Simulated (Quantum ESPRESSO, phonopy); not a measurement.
## K: zero-point energy against volume, fitted and tested on a withheld row

The database entry behind the starting cell lists a temperature near 5 K, so it need not match the best structure at ambient conditions.

System: K, 1 K in the cell, space group Im-3m. From the study “K (Im-3m): a volume series of phonon spectra”.

Method: DFT PBEsol, scalar-relativistic, plane waves, GBRV ultrasoft pseudopotentials (Quantum ESPRESSO 7.5). Settings shared by all rows: cutoff 40 Ry. The printed pressures lie 0.59 GPa below −dE/dV of the same runs on average, in a series that spans 0.34 GPa: energy and stress disagree, as they do when the basis is incomplete, so the pressures are not converged, and volume, bulk modulus and expansion from the fit are rough.

Computed values, one withheld:

| volume (Å³/atom) | zero-point energy (meV/atom) |
| --- | --- |
| 63.461 | 10.88 |
| 64.442 | 10.70 |
| 65.423 | 10.51 |
| 66.405 | 10.34 |
| 67.386 | ? |
| 68.695 | 9.93 |

**Question.** What zero-point energy should the row at volume = 67.386 Å³/atom hold? Fit a suitable law to the other rows.

**Law.** The zero-point energy is half the sum of ħω, so with a mean Grüneisen parameter its logarithm is a straight line in u = ln(V/66.405). In symbols, ln E_zp = c0 + c1 u, with zero-point energy in meV/atom.

**Fit.** Least squares on 5 rows: the means are -0.0112696 for u and 2.3482 for ln E_zp; the sums about the means are Sxx = 0.00369318 and Sxy = -0.00425952. So c1 = Sxy/Sxx = -1.1533 and c0 = 2.3482 − c1 × (-0.0112696) = 2.3352.

| volume (Å³/atom) | u | ln E_zp | computed | fit | computed − fit |
| --- | --- | --- | --- | --- | --- |
| 63.461 | -0.045347 | 2.3869 | 10.88 | 10.886 | -0.006 |
| 64.442 | -0.030007 | 2.3702 | 10.70 | 10.695 | 0.005 |
| 65.423 | -0.014898 | 2.3523 | 10.51 | 10.511 | -0.001 |
| 66.405 | 0 | 2.3360 | 10.34 | 10.332 | 0.008 |
| 68.695 | 0.033904 | 2.2956 | 9.93 | 9.935 | -0.005 |

The slope gives a mean γ = −c1 = 1.15, weighted by frequency.

**Prediction.** At volume = 67.386 Å³/atom, u = 0.014665, the fit gives ln E_zp = 2.3183, so the law predicts 10.158 meV/atom. The computed value is 10.15 meV/atom, 0.008 below the prediction (0.1 % of it). The row lies between fitted rows, so this is an interpolation.

Wall times in the study that this comes from, which may hold more runs than are used here (Quantum ESPRESSO's pw.x, PBEsol, K, cutoff 40 Ry), all on 8 MPI ranks of Arm Neoverse V1, shared host:

| run | atoms | k-mesh | supercell | runs | wall time |
| --- | --- | --- | --- | --- | --- |
| SCF | 1 | 6×6×6 | – | 1 | 2.5 s |
| cell relaxation | 1 | 10×10×10 | – | 1 | 29 s |
| SCF | 1 | 10×10×10 | – | 6 | 5.7 to 7.6 s each |
| SCF | 8 in the unit cell | 5×5×5 | 2×2×2 | 6 | 3.3 to 4 min each |

[Hosts, paths, dates, database ids (printed as entryN), source tags and the programs' standing remarks are cut or masked in the printed files.]

[A step with changed settings may run another functional than the one named; its input shows which.]
